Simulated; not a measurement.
## Quasiparticle gap of HfS2 (layers cut from the bulk crystal)

Aim: the quasiparticle gap of HfS2 (layers cut from the bulk crystal), starting from PBE.

Calculated with an electronic-structure code; PBE, then G0W0 on it, plane waves, PAW.

## Step 1: The structure

The cell holds 3 atoms: 2 S and 1 Hf. Cell: a = 3.640 Å, b = 3.640 Å, c = 32.900 Å, α = 90.0°, β = 90.0°, γ = 120.0°. It derives from HfS2. Vacuum lies along c.

The start is a generated structure, not a measured one. At the settings of the band run the largest force is still 0.07 eV/Å. Spin-orbit coupling is left out unless a step names it. The Coulomb interaction is cut off across the vacuum.

## Step 2: Relaxation

The structure is relaxed first.

This step: DFT, PBE-D3(BJ), plane waves, PAW; PAW set soft_1.

File input.yaml:

```yaml
crystal:
  lattice:
    - [3.63966418, 0.0, 0.0]
    - [-1.81983209, 3.1520416411, 0.0]
    - [0.0, 0.0, 32.9]
  atoms:
    - { symbol: S, position: [0.33333333, 0.66666666, 0.4565530977] }
    - { symbol: Hf, position: [0.0, 0.0, 0.5] }
    - { symbol: S, position: [0.66666667, 0.33333334, 0.5434469023] }
  periodic: [true, true, false]
kpoints:
  mp_grid: { grid: [6, 6, 1] }
hamiltonian:
  xc: pbe
  dispersion: d3bj
  pseudopotentials: { kind: paw, paw: { folder: soft_1 } }
scf:
  occupations: { method: fermi_dirac, width: 0.02 }
relax:
  f_tol: 0.01
  max_steps: 100
  cell: {}
```

On the command line:

```sh
$ dft run input.yaml --threads 4 --pin off --max-ram 17510MiB --backend cpu --events-out ev --progress --plain --runs-dir out
```

Numbers of over 12 decimals in the logs are rounded to 6 here.

The log of the run:

```text
Engine: dft, aarch64-unknown-linux-gnu
Pseudopotentials: kind: paw
Pseudopotential: S, paw, valence charge 6, recommended cutoff 420 eV (normal), soft_1/S.paw
Pseudopotential: Hf, paw, valence charge 26, recommended cutoff 420 eV (normal), soft_1/Hf.paw
Functional definition: PBE
  parameter kappa = 0.804
  parameter beta = 0.066725
  exchange = pbe_x(kappa = kappa, mu = beta*pi^2/3)
  correlation = pbe_c(beta = beta)
Crystal: 3 atoms, lattice volume = 377.441 Å³
Basis set: ecut = 420 eV, 7261 PW (Γ), exchange–correlation on 50×50×450 points (8 copies of the dense FFT grid, shifted against one another)
Bands: 23, of which v1, the nominal top of the filled ones, is band 19 counted from 1 (18 counted from 0)
Symmetry: 12 space group operations
Space group: P-3m1 (ITA 164), of the structure as read, at distance tolerance 7.2e-5 Å
k-points: 7 of 36
Non-local potential: S, projectors of the file, l = 0: 2, l = 1: 2, l = 2: 1
Non-local potential: Hf, projectors of the file, l = 0: 3, l = 1: 2, l = 2: 2, l = 3: 3
PAW form: soft (Blöchl's): semilocal exchange-correlation on the pseudo side does not see the compensation charge
PAW one-centre angular grid: S, 110 points (default); XC on 64 Gauss nodes
PAW one-centre angular grid: Hf, 590 points (default); XC on 64 Gauss nodes
Initial density: superposition of atomic densities (neutral atoms: chi_scale 0, normalization atom)
Initial wavefunctions: pseudopotential atomic-orbital guess
Functional: x = pbe(κ = 0.804, μ = 0.219515), c = pbe(β = 0.066725)
SCF iter   1: F=—  HF=-17532.628467 eV  |F-HF|=—  |Δ(HF+E_count)|=         —  Δρ=2.26e-2  dr2=3.10e0  ethr=3.10e-3  ⟨swp⟩=16.4  Hψ=1345  notcnv=0
preconditioner: auto → Resta (q_TF=auto, 1.861 Å⁻¹)  ε∞=1.8  [insulator: Δε(μ)=2.297 eV  Ē_g=11.548 eV  σ=0.020 eV  W_gap=1.00  n_scr=18 (ndim 8)  ℏωp=10.5 eV  f_vac=0.795  D(μ)=0.00/eV (n_scr^D=0)  ε∞_Penn≈1.8  vacuum switching on, ρ_ref=9.7e-3 e/Å³]
SCF iter   2: F=—  HF=-17531.779712 eV  |F-HF|=—  |Δ(HF+E_count)|=   8.49e-1  Δρ=9.02e-3  dr2=3.88e-1  ethr=3.10e-3  ⟨swp⟩=4.1  Hψ=448  notcnv=0
SCF iter   3: F=—  HF=-17531.717818 eV  |F-HF|=—  |Δ(HF+E_count)|=   6.19e-2  Δρ=4.67e-3  dr2=8.72e-2  ethr=1.02e-3  ⟨swp⟩=4.1  Hψ=447  notcnv=0
SCF iter   4: F=—  HF=-17531.709554 eV  |F-HF|=—  |Δ(HF+E_count)|=   8.26e-3  Δρ=2.03e-3  dr2=8.96e-3  ethr=2.29e-4  ⟨swp⟩=4.3  Hψ=405  notcnv=0
SCF iter   5: F=—  HF=-17531.711403 eV  |F-HF|=—  |Δ(HF+E_count)|=   1.85e-3  Δρ=3.03e-4  dr2=2.56e-4  ethr=2.36e-5  ⟨swp⟩=3.0  Hψ=309  notcnv=0
SCF iter   6: F=—  HF=-17531.711514 eV  |F-HF|=—  |Δ(HF+E_count)|=   1.11e-4  Δρ=8.64e-5  dr2=1.69e-5  ethr=6.74e-7  ⟨swp⟩=3.3  Hψ=402  notcnv=0
SCF iter   7: F=—  HF=-17531.711489 eV  |F-HF|=—  |Δ(HF+E_count)|=   2.49e-5  Δρ=2.54e-5  dr2=1.13e-6  ethr=4.45e-8  ⟨swp⟩=2.7  Hψ=338  notcnv=0
SCF iter   8: F=-17531.711490 eV  HF=-17531.711490 eV  |F-HF|=3.81e-8  |Δ(HF+E_count)|=   7.72e-7  Δρ=4.41e-6  dr2=8.46e-8  ethr=2.63e-10  ⟨swp⟩=8.4  Hψ=989  notcnv=0
SCF 1 converged in 8 iterations: F = -17531.711490 eV  dr2 = 8.46e-8
  greatest PAW one-centre occupation: 0.999 electrons in one spin orbital (limit 2), on the Hf atom at site 1 (counted from 0), in its partial waves of l = 0
relax step   1: F+E_penalty+E_count = -17531.71148979 eV  Δ(F+E_penalty+E_count) = +0.000e0 eV  max|allowed force component| = 1.887e-1 eV/Å  Δτ_max = 0.0000 Å  P = -0.026 N/m  Ω = 377.441 Å³  fix = [c, alpha, beta]  reactions: c -0.000 N/m  (8 SCF iters, dr2 threshold 1.00e-7 eV, accepted)
[...]
relax step   2: F+E_penalty+E_count = -17531.71044896 eV  Δ(F+E_penalty+E_count) = +1.041e-3 eV  max|allowed force component| = 2.592e-1 eV/Å  Δτ_max = 0.0479 Å  P = -0.412 N/m  Ω = 372.577 Å³  energy of the carried Pulay correction = +1.833e-4 eV  fix = [c, alpha, beta]  (7 SCF iters, dr2 threshold 3.00e-7 eV, rejected (line search))
[...]
relax step   3: F+E_penalty+E_count = -17531.71613068 eV  Δ(F+E_penalty+E_count) = -4.641e-3 eV  max|allowed force component| = 7.068e-3 eV/Å  Δτ_max = 0.0229 Å  P = -0.096 N/m  Ω = 374.427 Å³  energy of the carried Pulay correction = +1.133e-4 eV  fix = [c, alpha, beta]  reactions: c -0.000 N/m  (10 SCF iters, accepted)
[...]
relax step   4: F+E_penalty+E_count = -17531.71619068 eV  Δ(F+E_penalty+E_count) = -5.999e-5 eV  max|allowed force component| = 4.592e-3 eV/Å  Δτ_max = 0.0007 Å  P = -0.034 N/m  Ω = 374.004 Å³  energy of the carried Pulay correction = +1.293e-4 eV  fix = [c, alpha, beta]  reactions: c -0.000 N/m  (5 SCF iters, dr2 threshold 1.38e-8 eV, accepted)
[...]
relax step   5: F+E_penalty+E_count = -17531.71606760 eV  Δ(F+E_penalty+E_count) = +1.231e-4 eV  max|allowed force component| = 4.465e-3 eV/Å  Δτ_max = 0.0000 Å  P = -0.036 N/m  Ω = 374.004 Å³  fix = [c, alpha, beta]  reactions: c -0.000 N/m  stress off target by 3.58e-2 N/m on what of the cell is left free  SCF on the basis re-selected at this cell (its energy is not comparable with the rows above)  (8 SCF iters)
basis re-selected at this cell: Δ(F+E_penalty+E_count) = +1.231e-4 eV, ΔP = -0.001 N/m vs the last step (what re-selecting the basis moved, of the pressure what is left beyond the Pulay correction that the steps carried, after the strain that the cell walked since its last selection, with what the two solves' SCF thresholds leave and, on support functions, any second-order correction that the steps lacked; it is no m [...]
SCF converged after 8 iterations
Free energy (F): -17531.716068 eV
Harris-Foulkes:  -17531.716068 eV  (|F-HF|=8.37e-11)
Internal energy: -17531.716068 eV  (E = F + TS)
E sigma→0 (E₀):  -17531.716068 eV
Fermi energy:    -5.736759 eV
--- Per-component energies (eV) ---
  E_band       = -790.111405
  E_kinetic    = 615.928202
  E_local      = -89553.238926  (includes V_loc(G=0)·N_el)
  E_nonlocal   = 130.045143
  E_hartree    = 44257.663828
  E_xc         = -443.776957
  E_vxc        = -419.365376  (∫ρ·V_xc dr)
  E_paw        = -8914.796521  (= ΣΔE_a)
  E_vpaw       = -78.808151  (= ΣTr[D̂ρ^β])
  E_aug_tail   = 0.000082  (compensation charges beyond the density's cutoff)
  E_ewald      = 36377.142534
  E_disp       = -0.683453  (pairwise vdW)
  E_smearing   = -0.000000  (= −TS)
  E_closure    = 0.000000  (closes the sum)
  Σ components = -17531.716068   (vs F -17531.716068, Δ=0.00e0)
--- Forces (eV/Å), atoms counted from 1 ---
  atom   1  S      0.00000000    -0.00000000     0.00446492
  atom   2  Hf     0.00000000     0.00000000     0.00000000
  atom   3  S      0.00000000     0.00000000    -0.00446492
  max |Σ_I F_I| component: 9.25e-18 eV/Å
--- 2D stress c σ (N/m, compression-positive) ---
       -0.035827       0.000000      -0.000000
        0.000000      -0.035827      -0.000000
       -0.000000      -0.000000      -0.000000
  P = ½ c Tr σ = -0.0358 N/m
--- Relaxed structure (4 steps of the walk, 3 accepted, 1 SCFs on fresh bases) ---
  F+E_penalty+E_count = -17531.71606760 eV   max|allowed force component| = 4.465e-3 eV/Å   (the final SCF, on the basis selected at the relaxed cell)
  cell:  # Å, volume = 374.0038 Å³
    - [3.623054, 0.0, 0]
    - [-1.811527, 3.137656, 0]
    - [0, 0, 32.9]
  atoms:
    - { symbol: S, position: [0.333333, 0.666667, 0.455836] }
    - { symbol: Hf, position: [0, 0, 0.500000] }
    - { symbol: S, position: [0.666667, 0.333333, 0.544164] }
```

It took 5.1 s on 4 threads of Arm Neoverse V2, shared host; peak memory 0.61 GiB.

The steps of the relaxation:

| step | energy less that of the first step (eV) | largest force component (eV/Å) | volume (Å³) |
| --- | --- | --- | --- |
| 1 | 0.0000 | 0.1887 | 377.44 |
| 2 | 0.0010 | 0.2592 | 372.58 |
| 3 | -0.0046 | 0.0071 | 374.43 |
| 4 | -0.0047 | 0.0046 | 374.00 |
| 5* | -0.0046 | 0.0045 | 374.00 |

Relaxation steps marked * repeat the geometry before them on a plane-wave basis chosen anew for their cell, so energy and pressure can jump there. Relaxation step 2 was tried and not accepted.

The run keeps the 12 symmetry operations that it works with, so distortions that break them were not tested.

| cell as run | before | after | change |
| --- | --- | --- | --- |
| a (Å) | 3.640 | 3.623 | -0.5 % |
| b (Å) | 3.640 | 3.623 | -0.5 % |

The atoms that moved most (Å, along periodic axes as changes of fractional coordinates times the final cell, across vacuum about the mean position):

| atom | dx | dy | dz | length |
| --- | --- | --- | --- | --- |
| S1 | 0.000 | 0.000 | -0.024 | 0.024 |
| S3 | 0.000 | 0.000 | 0.024 | 0.024 |

Final coordinates:

```xyz
3
Lattice="3.6231 0.0000 0.0000 -1.8115 3.1377 0.0000 0.0000 0.0000 32.9000" Properties=species:S:1:pos:R:3
S     0.0000    2.0918   14.9970
Hf    0.0000    0.0000   16.4500
S     1.8115    1.0459   17.9030
```

## Step 3: Bands along the symmetry lines

Levels along a band path and on the mesh show where this functional puts the band edges.

This step: DFT, PBE, plane waves, PAW; PAW set soft_1.

The cell differs from the one that the last finished run ended in (c 32.900 → 29.000 Å).

File input.yaml:

```yaml
crystal:
  lattice:
    - [3.6230536076, 0.0, 0.0]
    - [-1.8115268038, 3.1376564635, 0.0]
    - [0.0, 0.0, 29.0]
  atoms:
    - { symbol: S, position: [0.3333333333, 0.6666666667, 0.4498966028] }
    - { symbol: Hf, position: [0.0, 0.0, 0.5] }
    - { symbol: S, position: [0.6666666667, 0.3333333333, 0.5501033972] }
  periodic: [true, true, false]
kpoints:
  mp_grid: { grid: [6, 6, 1] }
  band_path:
    path:
      - [0, 0, 0]
      - [0.5, 0, 0]
      - [0.3333333333333, 0.3333333333333, 0]
      - [0, 0, 0]
    npoints: 10
hamiltonian:
  xc: pbe
  pseudopotentials: { kind: paw, paw: { folder: soft_1 } }
scf:
  occupations: { method: fermi_dirac, width: 0.02 }
  n_extra_bands: 5
output:
  eigenvalues: true
  forces: true
  stress: true
  write_density: true
  write_potential: true
  elf: true
  volumetric_format: npy
```

The log of the run:

```text
[...]
Crystal: 3 atoms, lattice volume = 329.669 Å³
Basis set: ecut = 420 eV, 6337 PW (Γ), exchange–correlation on 50×50×400 points (8 copies of the dense FFT grid, shifted against one another)
Bands: 24, of which v1, the nominal top of the filled ones, is band 19 counted from 1 (18 counted from 0)
Symmetry: 12 space group operations
[...]
k-points: 7 of 36
[...]
SCF iter   1: F=—  HF=-17531.937577 eV  |F-HF|=—  |Δ(HF+E_count)|=         —  Δρ=2.41e-2  dr2=3.10e0  ethr=3.10e-3  ⟨swp⟩=16.1  Hψ=1411  notcnv=0
[...]
SCF iter  10: F=-17531.032623 eV  HF=-17531.032623 eV  |F-HF|=1.27e-9  |Δ(HF+E_count)|=   8.74e-8  Δρ=5.25e-7  dr2=1.12e-9  ethr=2.63e-10  ⟨swp⟩=11.7  Hψ=1656  notcnv=0
SCF 1 converged in 10 iterations: F = -17531.032623 eV  dr2 = 1.12e-9
[...]
NSCF: frozen V_eff on 31 k-points
WARN: The input density's exchange-correlation potential varies sharply where the density is thin. Do not read a vacuum level from v_tot or v_xc, or from such a field of the output density. On a cell that repeats whose density bears no net charge and no dipole along the vacuum's axis use v_es (v_loc + v_h of the components); under efield.dipole_correction with no amplitude use v_es + v_field, which holds any external [...]
SCF converged after 10 iterations
Free energy (F): -17531.032623 eV
[...]
Internal energy: -17531.032623 eV  (E = F + TS)
E sigma→0 (E₀):  -17531.032623 eV
Fermi energy:    -5.736758 eV
[...]
--- Forces (eV/Å), atoms counted from 1 ---
  atom   1  S     -0.00000000    -0.00000000    -0.06809637
  atom   2  Hf    -0.00000000    -0.00000000     0.00000000
  atom   3  S     -0.00000000     0.00000000     0.06809637
  max |Σ_I F_I| component: 1.85e-17 eV/Å
--- 2D stress c σ (N/m, compression-positive) ---
        1.031413       0.000000       0.000000
        0.000000       1.031413       0.000000
        0.000000       0.000000       0.000000
  P = ½ c Tr σ = 1.0314 N/m
--- Band table (eV; the first three rows and the last of 7) ---
  k-point 0: bands = [... 15 lower, -8.9669, -7.2543, -6.3431, -6.3431, -4.2921, -4.2921, -3.5772, -1.0358, ... 1 higher]
  k-point 1: bands = [... 15 lower, -8.8209, -7.8629, -6.9300, -6.8542, -4.4299, -3.5168, -3.0534, -1.4632, ... 1 higher]
  k-point 2: bands = [... 15 lower, -8.8874, -8.7050, -7.3870, -7.2489, -4.9391, -2.6043, -2.3754, -0.6305, ... 1 higher]
  k-point 6: bands = [... 15 lower, -9.7974, -8.2327, -8.2327, -8.1520, -3.5385, -2.7310, -2.7310, -0.4134, ... 1 higher]
```

Wall time 2.6 s (4 threads); peak memory 0.58 GiB; 9.4 s of CPU time.

In the SCF lines HF is the Harris–Foulkes energy and dr2 the Hartree energy of the density residual, in eV; the loop may stop once dr2 is under the threshold and the program's other checks hold. Hψ counts applications of the Hamiltonian.

Numbers from this step:

| Property | Result |
| --- | --- |
| filled bands | 19 |
| gap | 1.221 eV |
| valence top at | Γ |
| conduction bottom at | M |
| least direct gap | 2.051 eV |
| cell height | 29.00 Å |
| thickness between outer atoms | 2.906 Å |
| ionisation potential (top face) | 6.343 eV |
| electron affinity (top face) | 5.122 eV |

Over mesh and path the gap is 1.221 eV, from k = Γ to k = (0.500, 0.000, 0.000). The least direct gap found is 2.051 eV, at k = Γ. The program's warnings for this run: xc potential rough in thin density.

The electronic bands at the labelled points (eV, zero at the top of the highest nominally filled band):

| point | band 16 | band 17 | band 18 | band 19 | band 20 | band 21 | band 22 | band 23 |
| --- | --- | --- | --- | --- | --- | --- | --- | --- |
| Γ | -2.62 | -0.91 | 0.00 | 0.00 | 2.05 | 2.05 | 2.77 | 5.31 |
| halfway | -2.42 | -2.38 | -0.90 | -0.56 | 1.64 | 3.34 | 3.66 | 5.04 |
| M | -2.43 | -2.33 | -1.31 | -1.05 | 1.22 | 4.14 | 4.22 | 6.24 |
| halfway | -2.42 | -2.25 | -1.92 | -1.39 | 2.07 | 3.89 | 3.95 | 5.62 |
| K | -3.45 | -1.89 | -1.89 | -1.81 | 2.80 | 3.61 | 3.61 | 5.93 |
| halfway | -2.74 | -2.13 | -1.58 | -0.60 | 2.39 | 2.63 | 4.12 | 5.02 |
| Γ | -2.62 | -0.91 | 0.00 | 0.00 | 2.05 | 2.05 | 2.77 | 5.31 |

ELF in the ca plane at fractional y = 0.000, with atoms of Hf within 0.2 Å of it. It is the smooth field of the valence electrons, not physical close to the nuclei.

Ten even steps from '0' (0.00) to '9' (0.85), each cell a mean:
```
00000000000000000000005999720100000000000000
00000000000000000023322576413321000000000000
00000000000000001357763211257764200000000000
00000000000000013578987422589986410000000000
00000000000000013689997423689987420000000000
00000000000000002468886211478875310000000000
00000000000000000235642343235642100000000000
00000000000000000011213898611210000000000000
00000000000000000000005999820000000000000000
```
Columns run along c (16.0 Å, from fractional 0.20 to 0.75 of the cell), rows up along a (3.6 Å). Atoms in or near the plane, at fractional coordinates: Hf at (0.50, 0.00).

Valence density in the ca plane at fractional y = 0.000, with atoms of Hf within 0.2 Å of it. It is the smooth field of the valence electrons, not physical close to the nuclei.

Ten steps, logarithmic in the rise over the least value, from '0' (0 e/Å³) to '9' (44 e/Å³), each cell a mean:
```
00000000000000000000002698410000000000000000
00000000000000000000001344210000000000000000
00000000000000000000011111111000000000000000
00000000000000000000111000011100000000000000
00000000000000000001111000011100000000000000
00000000000000000000111000011100000000000000
00000000000000000000001122110000000000000000
00000000000000000000002576310000000000000000
00000000000000000000003799510000000000000000
```
Columns run along c (16.0 Å, from fractional 0.20 to 0.75 of the cell), rows up along a (3.6 Å). Atoms in or near the plane, at fractional coordinates: Hf at (0.50, 0.00).

(Continued in part 2 of 2.)

[Paths, hosts, dates, memory and timing lines, banners, echoed tables and standing remarks are left out of the program output.]

[Logs are printed without paths, hosts, clocks, repeated set-up lines and the standing remarks that a program may print on its own settings, such as how far it seeks lower states.]

[Runs of the session that timed out or met a known fault of the program may be left out.]

[Cells called generated may have been cut or substituted from an entry of the Crystallography Open Database or the Materials Project.]

[Hosts, paths, dates, database ids (printed as entryN), source tags and the programs' standing remarks are cut or masked in the printed files.]
